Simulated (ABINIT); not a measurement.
## PbI2 (P-3m1): a self-consistent loop beyond G0W0, cycle by cycle

Wanted: G0W0 and self-consistent gaps of PbI2 (P-3m1), with the cost of the cycles.

Calculated with ABINIT 10.8.3; PBE and many-body steps on it, plane waves.

This is a report of a sequence of runs, with most program output left out.

## Step 1: The structure

Symmetry: P-3m1, No. 164, trigonal system. The conventional cell has a = 4.555 Å, b = 4.555 Å, c = 6.977 Å, α = 90.00°, β = 90.00°, γ = 120.00°. Nearest to Pb lie 6 I at 3.21 Å. I has 3 Pb at 3.21 Å nearest. Farther neighbours and most contacts between anions are not listed.

The cell and positions come from the Crystallography Open Database and are kept as given unless a step says otherwise. Spin-orbit coupling is left out unless a step names it.

## Step 2: Empty states on the mesh, 3×3×2 mesh, 129 bands

This step: ABINIT 10.8.3; DFT, PBE, plane waves, norm-conserving pseudopotentials.

The sums over transitions need many empty states on a uniform mesh; this step solves for them.

File run.abi:

```
acell 3*1.0 Angstrom
rprim 
  4.554999999978 0.000000000005 0.000000000000
  -2.277499999993 3.944745714217 0.000000000000
  0.000000000000 0.000000000000 6.977000000000
ntypat 2
znucl 82 53
natom 3
typat 1 2 2
xred 
  0.000000000000 0.000000000000 0.000000000000
  0.333333333333 0.666666666667 0.265000000000
  0.666666666667 0.333333333333 0.735000000000
pp_dirpath "pseudos"
pseudos "Pb.upf, I.upf"
ecut 34
ngkpt 3 3 2
nshiftk 1
shiftk 0 0 0
kptopt 1
chksymbreak 0
iscf -2
irdden 1
istwfk *1
nband 129
nbdbuf 10
tolwfr 1e-09
nstep 60
prtvol 0
indata_prefix "in"
outdata_prefix "out"
tmpdata_prefix "tmp"
```

Command:

```console
OMP_NUM_THREADS=1 mpirun -n 8 abinit run.abi > log
```

Wall time 42 s (8 MPI ranks of Arm Neoverse V2, shared host); peak memory 0.74 GiB.

Numbers from this step:

```yaml
gap: 2.233 eV
k_of_the_valence_top: 0, 0, 0.5
k_of_the_conduction_bottom: 0, 0, 0.5
least_direct_gap: 2.233 eV
k_points_computed: 6
lowest_point_of_the_top_converged_band_above_the_valence_top: 37.68 eV
```

On this mesh the gap is 2.233 eV.

The density comes from a self-consistent run that is not shown.

## Step 3: Screening, 3×3×2 mesh, 119 bands, screening to 106.1 eV

The RPA dielectric matrix is built and inverted for each q.

This step: RPA screening on PBE, plane waves, norm-conserving pseudopotentials.

run.abi: that of step 2 with these lines changed.

```diff
@@ -21,10 +21,11 @@
 chksymbreak 0
-iscf -2
-irdden 1
 istwfk *1
-nband 129
-nbdbuf 10
-tolwfr 1e-09
-nstep 60
-prtvol 0
+occopt 1
+irdwfk 1
+optdriver 3
+nband 119
+ecuteps 3.9
+inclvkb 2
+awtr 1
+symchi 1
 indata_prefix "in"
```

Elapsed: 32 s, on 8 MPI ranks; peak memory 2.1 GiB.

Numbers from this step:

| Property | Result |
| --- | --- |
| ε∞ with local fields, on this mesh, along the program's q direction | 6.077 |
| the same without local fields | 7.529 |
| plasma frequency | 28.14 eV |
| plane waves in the screening matrix | 299 |

Local fields lower ε∞ by 19 %. On a Γ-centred mesh this coarse the value itself is usually too large, while a short band sum pulls it down.

## Step 4: G0W0

The self-energy is evaluated for the states that the input lists, and the levels follow from it, in one-shot runs by the linearised quasiparticle equation.

This step: G0W0 on PBE, plane waves, norm-conserving pseudopotentials.

run.abi: that of step 3 with these lines changed.

```diff
@@ -24,8 +24,17 @@
 irdwfk 1
-optdriver 3
+optdriver 4
 nband 119
+gwcalctyp 0
+ecutsigx 34
+symsigma 1
+nkptgw 2
+kptgw 
+  0.0000000000 0.0000000000 0.5000000000
+  0.0000000000 0.0000000000 0.0000000000
+bdgw 
+  34 39
+  34 39
 ecuteps 3.9
-inclvkb 2
-awtr 1
-symchi 1
+irdscr 1
+ppmodel 1
 indata_prefix "in"
```

Wall time 8.1 s (8 MPI ranks); peak memory 1.7 GiB.

Numbers from this step:

```
G0W0 gap on the points computed              : 2.988 eV
starting gap on the mesh                     : 2.233 eV
k of the valence top                         : 0, 0, 0.5
k of the conduction bottom                   : 0, 0, 0.5
Z at the valence top                         : 0.805
Z at the conduction bottom                   : 0.827
least direct G0W0 gap on the computed points : 2.988 eV
```

The gap on the mesh goes from 2.23 eV to 2.99 eV, a correction of +0.76 eV.

## Step 5: evGW0, cycle 1

This step: evGW0 on PBE, plane waves, norm-conserving pseudopotentials.

run.abi: that of step 4 with these lines changed.

```diff
@@ -26,12 +26,20 @@
 nband 119
-gwcalctyp 0
+gwcalctyp 10
 ecutsigx 34
 symsigma 1
-nkptgw 2
+nkptgw 6
 kptgw 
+  0.0000000000 0.0000000000 0.0000000000
+  0.3333333333 0.0000000000 0.0000000000
+  0.3333333333 0.3333333333 0.0000000000
   0.0000000000 0.0000000000 0.5000000000
-  0.0000000000 0.0000000000 0.0000000000
+  0.3333333333 0.0000000000 0.5000000000
+  0.3333333333 0.3333333333 0.5000000000
 bdgw 
-  34 39
-  34 39
+  30 40
+  30 40
+  30 40
+  30 40
+  30 40
+  30 40
 ecuteps 3.9
```

Run time: 43 s. Hardware: 8 MPI ranks; peak memory 2.9 GiB.

This step gave:

```
quasiparticle gap on the mesh                         : 3.153 eV
gap of the density functional on the mesh             : 2.233 eV
k of the valence top                                  : 0, 0, 0.5
k of the conduction bottom                            : 0, 0, 0.5
Z at the valence top                                  : 0.805
Z at the conduction bottom                            : 0.827
least direct quasiparticle gap on the computed points : 3.153 eV
```

Against G0W0 in ABINIT (3×3×2 mesh, 119 bands, screening to 106.1 eV, Godby-Needs plasmon pole), the gap moves by +0.165 eV. This first cycle still uses the starting levels; it takes the full correction, at all points of the mesh, and its linearised value is 2.988 eV.

## Step 6: evGW0, cycle 2

The corrected levels of the last cycle go back in.

run.abi: that of step 5 with these lines changed.

```diff
@@ -47,2 +47,3 @@
 ppmodel 1
+irdqps 1
 indata_prefix "in"
```

It took 40 s on 8 MPI ranks; peak memory 2.9 GiB.

Numbers from this step:

- quasiparticle gap on the mesh: 3.092 eV
- gap of the density functional on the mesh: 2.233 eV
- k of the valence top: 0, 0, 0.5
- k of the conduction bottom: 0, 0, 0.5
- least direct quasiparticle gap on the computed points: 3.092 eV

Against the cycle before, the gap moves by −0.061 eV.

## Step 7: evGW0, cycle 3

run.abi is that of step 6.

Wall time 43 s (8 MPI ranks); peak memory 2.9 GiB.

Numbers from this step:

```
quasiparticle gap on the mesh                         : 3.094 eV
gap of the density functional on the mesh             : 2.233 eV
k of the valence top                                  : 0, 0, 0.5
k of the conduction bottom                            : 0, 0, 0.5
least direct quasiparticle gap on the computed points : 3.094 eV
```

Against the cycle before, the gap moves by +0.002 eV.

## Step 8: Screening, 3×3×2 mesh, 119 bands, screening to 106.1 eV

This step: RPA screening on PBE, plane waves, norm-conserving pseudopotentials.

File run.abi:

```
acell 3*1.0 Angstrom
rprim 
  4.554999999978 0.000000000005 0.000000000000
  -2.277499999993 3.944745714217 0.000000000000
  0.000000000000 0.000000000000 6.977000000000
ntypat 2
znucl 82 53
natom 3
typat 1 2 2
xred 
  0.000000000000 0.000000000000 0.000000000000
  0.333333333333 0.666666666667 0.265000000000
  0.666666666667 0.333333333333 0.735000000000
pp_dirpath "pseudos"
pseudos "Pb.upf, I.upf"
ecut 34
ngkpt 3 3 2
nshiftk 1
shiftk 0 0 0
kptopt 1
chksymbreak 0
istwfk *1
occopt 1
irdwfk 1
optdriver 3
nband 119
ecuteps 3.9
inclvkb 2
awtr 1
symchi 1
gwcalctyp 10
mbpt_sciss 1.099 eV
nqptdm 1
qptdm 
  0 0 0
indata_prefix "in"
outdata_prefix "out"
tmpdata_prefix "tmp"
```

Elapsed: 17 s, on 8 MPI ranks; peak memory 2.2 GiB.

This step gave:

| Quantity | Value |
| --- | --- |
| ε∞ with local fields, on this mesh, along the program's q direction | 5.163 |
| the same without local fields | 6.262 |
| plasma frequency | 28.14 eV |
| plane waves in the screening matrix | 299 |

This screening uses the functional's bands under a rigid shift, the mean opening of the cycle before.

## Step 9: Screening, 3×3×2 mesh, 119 bands, screening to 106.1 eV

This step: RPA screening on PBE from quasiparticle energies, plane waves, norm-conserving pseudopotentials.

run.abi: that of step 8 with these lines changed.

```diff
@@ -30,7 +30,11 @@
 symchi 1
+irdqps 1
 gwcalctyp 10
-mbpt_sciss 1.099 eV
-nqptdm 1
+nqptdm 5
 qptdm 
-  0 0 0
+  0.3333333333 0.0000000000 0.0000000000
+  0.3333333333 0.3333333333 0.0000000000
+  0.0000000000 0.0000000000 0.5000000000
+  0.3333333333 0.0000000000 0.5000000000
+  0.3333333333 0.3333333333 0.5000000000
 indata_prefix "in"
```

File mrgscr.stdin:

```
2
merged
q0_SCR
out_SCR
1
```

Command:

```console
OMP_NUM_THREADS=1 mpirun -n 8 abinit run.abi > log; mrgscr < mrgscr.stdin
```

Wall time 14 s (8 MPI ranks); peak memory 1.8 GiB.

Numbers from this step:

| Property | Result |
| --- | --- |
| plasma frequency | 28.14 eV |
| plane waves in the screening matrix | 299 |

This screening reads the quasiparticle levels of the cycle before.

## Step 10: evGW, cycle 1

This step: evGW on PBE, plane waves, norm-conserving pseudopotentials.

run.abi: that of step 9 with these lines changed.

```diff
@@ -24,12 +24,10 @@
 irdwfk 1
-optdriver 3
+optdriver 4
 nband 119
-ecuteps 3.9
-inclvkb 2
-awtr 1
-symchi 1
-irdqps 1
 gwcalctyp 10
-nqptdm 5
-qptdm 
+ecutsigx 34
+symsigma 1
+nkptgw 6
+kptgw 
+  0.0000000000 0.0000000000 0.0000000000
   0.3333333333 0.0000000000 0.0000000000
@@ -39,2 +37,13 @@
   0.3333333333 0.3333333333 0.5000000000
+bdgw 
+  30 40
+  30 40
+  30 40
+  30 40
+  30 40
+  30 40
+ecuteps 3.9
+irdscr 1
+ppmodel 1
+irdqps 1
 indata_prefix "in"
```

Command:

```console
OMP_NUM_THREADS=1 mpirun -n 8 abinit run.abi > log
```

It took 40 s on 8 MPI ranks; peak memory 2.9 GiB; 5.4 min of CPU time.

This step gave:

```yaml
quasiparticle_gap_on_the_mesh: 3.299 eV
gap_of_the_density_functional_on_the_mesh: 2.233 eV
k_of_the_valence_top: 0, 0, 0.5
k_of_the_conduction_bottom: 0, 0, 0.5
least_direct_quasiparticle_gap_on_the_computed_points: 3.299 eV
```

Against G0W0 in ABINIT (3×3×2 mesh, 119 bands, screening to 106.1 eV, Godby-Needs plasmon pole), the gap moves by +0.311 eV.

## Step 11: Screening, 3×3×2 mesh, 119 bands, screening to 106.1 eV

This step: RPA screening on PBE, plane waves, norm-conserving pseudopotentials.

File run.abi:

```
acell 3*1.0 Angstrom
rprim 
  4.554999999978 0.000000000005 0.000000000000
  -2.277499999993 3.944745714217 0.000000000000
  0.000000000000 0.000000000000 6.977000000000
ntypat 2
znucl 82 53
natom 3
typat 1 2 2
xred 
  0.000000000000 0.000000000000 0.000000000000
  0.333333333333 0.666666666667 0.265000000000
  0.666666666667 0.333333333333 0.735000000000
pp_dirpath "pseudos"
pseudos "Pb.upf, I.upf"
ecut 34
ngkpt 3 3 2
nshiftk 1
shiftk 0 0 0
kptopt 1
chksymbreak 0
istwfk *1
occopt 1
irdwfk 1
optdriver 3
nband 119
ecuteps 3.9
inclvkb 2
awtr 1
symchi 1
gwcalctyp 10
mbpt_sciss 1.313 eV
nqptdm 1
qptdm 
  0 0 0
indata_prefix "in"
outdata_prefix "out"
tmpdata_prefix "tmp"
```

Elapsed: 19 s, on 8 MPI ranks; peak memory 2 GiB; 2.5 min of CPU time.

This step gave:

| Quantity | Value |
| --- | --- |
| ε∞ with local fields, on this mesh, along the program's q direction | 5.027 |
| the same without local fields | 6.075 |
| plasma frequency | 28.14 eV |
| plane waves in the screening matrix | 299 |

This screening uses the functional's bands under a rigid shift, the mean opening of the cycle before.

## Step 12: Screening, 3×3×2 mesh, 119 bands, screening to 106.1 eV

This step: RPA screening on PBE from quasiparticle energies, plane waves, norm-conserving pseudopotentials.

run.abi: that of step 11 with these lines changed.

```diff
@@ -30,7 +30,11 @@
 symchi 1
+irdqps 1
 gwcalctyp 10
-mbpt_sciss 1.313 eV
-nqptdm 1
+nqptdm 5
 qptdm 
-  0 0 0
+  0.3333333333 0.0000000000 0.0000000000
+  0.3333333333 0.3333333333 0.0000000000
+  0.0000000000 0.0000000000 0.5000000000
+  0.3333333333 0.0000000000 0.5000000000
+  0.3333333333 0.3333333333 0.5000000000
 indata_prefix "in"
```

mrgscr.stdin is that of step 9.

Command:

```console
OMP_NUM_THREADS=1 mpirun -n 8 abinit run.abi > log; mrgscr < mrgscr.stdin
```

It took 16 s on 8 MPI ranks; peak memory 1.8 GiB.

Numbers from this step:

```yaml
plasma_frequency: 28.14 eV
plane_waves_in_the_screening_matrix: 299
```

This screening reads the quasiparticle levels of the cycle before.

## Step 13: evGW, cycle 2

This step: evGW on PBE, plane waves, norm-conserving pseudopotentials.

run.abi: that of step 12 with these lines changed.

```diff
@@ -24,12 +24,10 @@
 irdwfk 1
-optdriver 3
+optdriver 4
 nband 119
-ecuteps 3.9
-inclvkb 2
-awtr 1
-symchi 1
-irdqps 1
 gwcalctyp 10
-nqptdm 5
-qptdm 
+ecutsigx 34
+symsigma 1
+nkptgw 6
+kptgw 
+  0.0000000000 0.0000000000 0.0000000000
   0.3333333333 0.0000000000 0.0000000000
@@ -39,2 +37,13 @@
   0.3333333333 0.3333333333 0.5000000000
+bdgw 
+  30 40
+  30 40
+  30 40
+  30 40
+  30 40
+  30 40
+ecuteps 3.9
+irdscr 1
+ppmodel 1
+irdqps 1
 indata_prefix "in"
```

Command:

```console
OMP_NUM_THREADS=1 mpirun -n 8 abinit run.abi > log
```

Run time: 44 s. Hardware: 8 MPI ranks; peak memory 2.9 GiB; 5.8 min of CPU time.

Numbers from this step:

```
quasiparticle gap on the mesh                         : 3.316 eV
gap of the density functional on the mesh             : 2.233 eV
k of the valence top                                  : 0, 0, 0.5
k of the conduction bottom                            : 0, 0, 0.5
least direct quasiparticle gap on the computed points : 3.316 eV
```

Against the cycle before, the gap moves by +0.017 eV.

## Step 14: Screening, 3×3×2 mesh, 119 bands, screening to 106.1 eV

This step: RPA screening on PBE, plane waves, norm-conserving pseudopotentials.

File run.abi:

```
acell 3*1.0 Angstrom
rprim 
  4.554999999978 0.000000000005 0.000000000000
  -2.277499999993 3.944745714217 0.000000000000
  0.000000000000 0.000000000000 6.977000000000
ntypat 2
znucl 82 53
natom 3
typat 1 2 2
xred 
  0.000000000000 0.000000000000 0.000000000000
  0.333333333333 0.666666666667 0.265000000000
  0.666666666667 0.333333333333 0.735000000000
pp_dirpath "pseudos"
pseudos "Pb.upf, I.upf"
ecut 34
ngkpt 3 3 2
nshiftk 1
shiftk 0 0 0
kptopt 1
chksymbreak 0
istwfk *1
occopt 1
irdwfk 1
optdriver 3
nband 119
ecuteps 3.9
inclvkb 2
awtr 1
symchi 1
gwcalctyp 10
mbpt_sciss 1.331 eV
nqptdm 1
qptdm 
  0 0 0
indata_prefix "in"
outdata_prefix "out"
tmpdata_prefix "tmp"
```

The job ended after 17 s (8 MPI ranks; peak memory 2.1 GiB).

Numbers from this step:

```
ε∞ with local fields, on this mesh, along the program's q direction : 5.016
the same without local fields                                       : 6.060
plasma frequency                                                    : 28.14 eV
plane waves in the screening matrix                                 : 299
```

This screening uses the functional's bands under a rigid shift, the mean opening of the cycle before.

## Step 15: Screening, 3×3×2 mesh, 119 bands, screening to 106.1 eV

This step: RPA screening on PBE from quasiparticle energies, plane waves, norm-conserving pseudopotentials.

run.abi: that of step 14 with these lines changed.

```diff
@@ -30,7 +30,11 @@
 symchi 1
+irdqps 1
 gwcalctyp 10
-mbpt_sciss 1.331 eV
-nqptdm 1
+nqptdm 5
 qptdm 
-  0 0 0
+  0.3333333333 0.0000000000 0.0000000000
+  0.3333333333 0.3333333333 0.0000000000
+  0.0000000000 0.0000000000 0.5000000000
+  0.3333333333 0.0000000000 0.5000000000
+  0.3333333333 0.3333333333 0.5000000000
 indata_prefix "in"
```

mrgscr.stdin is that of step 12.

Command:

```console
OMP_NUM_THREADS=1 mpirun -n 8 abinit run.abi > log; mrgscr < mrgscr.stdin
```

The job ended after 14 s (8 MPI ranks; peak memory 1.8 GiB; 1.9 min of CPU time).

This step gave:

```yaml
plasma_frequency: 28.14 eV
plane_waves_in_the_screening_matrix: 299
```

This screening reads the quasiparticle levels of the cycle before.

## Step 16: evGW, cycle 3

This step: evGW on PBE, plane waves, norm-conserving pseudopotentials.

run.abi: that of step 15 with these lines changed.

```diff
@@ -24,12 +24,10 @@
 irdwfk 1
-optdriver 3
+optdriver 4
 nband 119
-ecuteps 3.9
-inclvkb 2
-awtr 1
-symchi 1
-irdqps 1
 gwcalctyp 10
-nqptdm 5
-qptdm 
+ecutsigx 34
+symsigma 1
+nkptgw 6
+kptgw 
+  0.0000000000 0.0000000000 0.0000000000
   0.3333333333 0.0000000000 0.0000000000
@@ -39,2 +37,13 @@
   0.3333333333 0.3333333333 0.5000000000
+bdgw 
+  30 40
+  30 40
+  30 40
+  30 40
+  30 40
+  30 40
+ecuteps 3.9
+irdscr 1
+ppmodel 1
+irdqps 1
 indata_prefix "in"
```

Command:

```console
OMP_NUM_THREADS=1 mpirun -n 8 abinit run.abi > log
```

Wall time 40 s (8 MPI ranks); peak memory 2.9 GiB; 5.3 min of CPU time.

This step gave:

```yaml
quasiparticle_gap_on_the_mesh: 3.318 eV
gap_of_the_density_functional_on_the_mesh: 2.233 eV
k_of_the_valence_top: 0, 0, 0.5
k_of_the_conduction_bottom: 0, 0, 0.5
least_direct_quasiparticle_gap_on_the_computed_points: 3.318 eV
```

Against the cycle before, the gap moves by +0.002 eV.

## Step 17: Side by side

Times are wall times on 8 MPI ranks of Arm Neoverse V2, shared host, good to a factor of about two. A run's time includes the screening step that it read.

```csv
run,mesh,bands,screening cutoff (eV),DFT gap (eV),gap on the mesh (eV),direct (eV),ε∞ used,time
G0W0,3×3×2,119,106.1,2.233,2.988,2.988,6.08,40 s
"evGW0, cycle 1",3×3×2,119,106.1,2.233,3.153,3.153,6.08,75 s
"evGW0, cycle 2",3×3×2,119,106.1,2.233,3.092,3.092,6.08,72 s
"evGW0, cycle 3",3×3×2,119,106.1,2.233,3.094,3.094,6.08,75 s
"evGW, cycle 1",3×3×2,119,106.1,2.233,3.299,3.299,5.16,71 s
"evGW, cycle 2",3×3×2,119,106.1,2.233,3.316,3.316,5.03,78 s
"evGW, cycle 3",3×3×2,119,106.1,2.233,3.318,3.318,5.02,71 s
```

## Step 18: What came out

| Quantity | Value |
| --- | --- |
| G0W0 | 2.988 eV |
| evGW0, cycle 1 | 3.153 eV |
| evGW0, cycle 2 | 3.092 eV |
| evGW0, cycle 3 | 3.094 eV |
| evGW, cycle 1 | 3.299 eV |
| evGW, cycle 2 | 3.316 eV |
| evGW, cycle 3 | 3.318 eV |
| known limits | not at the basis limit; no spin-orbit coupling; coarse k mesh |

Only the bands that the input lists are updated; the others, empty or deep, keep the functional's energies or take a rigid shift. The evGW loop starts from the last levels of evGW0, so its cycles and time come on top of those. evGW0 ends at 3.09 eV, +0.11 eV from G0W0, after 3 cycles that took 2.1 min beside the first screening; the last moved the gap by 0.002 eV. evGW ends at 3.32 eV, +0.33 eV from G0W0, after 3 cycles that took 3.7 min beside the first screening; the last moved the gap by 0.002 eV. The first cycle of evGW0 takes the full correction, without the factor Z, so it overshoots the one-shot value. Bands and cutoff are finite, so the gap is not at the basis limit. The miss can reach some tenths of an eV and take either sign; the mesh is an error of its own. The 3×3×2 mesh is coarse for this cell, which bears on the long-range parts of exchange and screening. Where an edge is built on 6p states of lead, bismuth or thallium, scalar-relativistic gaps usually stand too wide, by a few tenths to over one eV. In the updated screening the q = 0 part is built from Kohn-Sham bands under a rigid shift, the other q from the quasiparticle levels. The many-body steps are scalar-relativistic: spin-orbit coupling is not in them.

[Paths, hosts, dates, memory and timing lines, banners, echoed tables and standing remarks are left out of the program output.]

[Logs are printed without paths, hosts, clocks, repeated set-up lines and the standing remarks that a program may print on its own settings, such as how far it seeks lower states.]

[Runs of the session that timed out or met a known fault of the program may be left out.]

[Hosts, paths, dates, database ids (printed as entryN), source tags and the programs' standing remarks are cut or masked in the printed files.]

[G0W0 gaps are taken among the corrected bands and points alone; a level outside them can change the order at an edge.]

[Where the unnamed code stands beside ABINIT at settings called matched, ABINIT's density can come from a denser mesh and the files from another edition; pairs whose starting gaps differed by over 0.03 eV were left out, so agreement reads better than it is.]
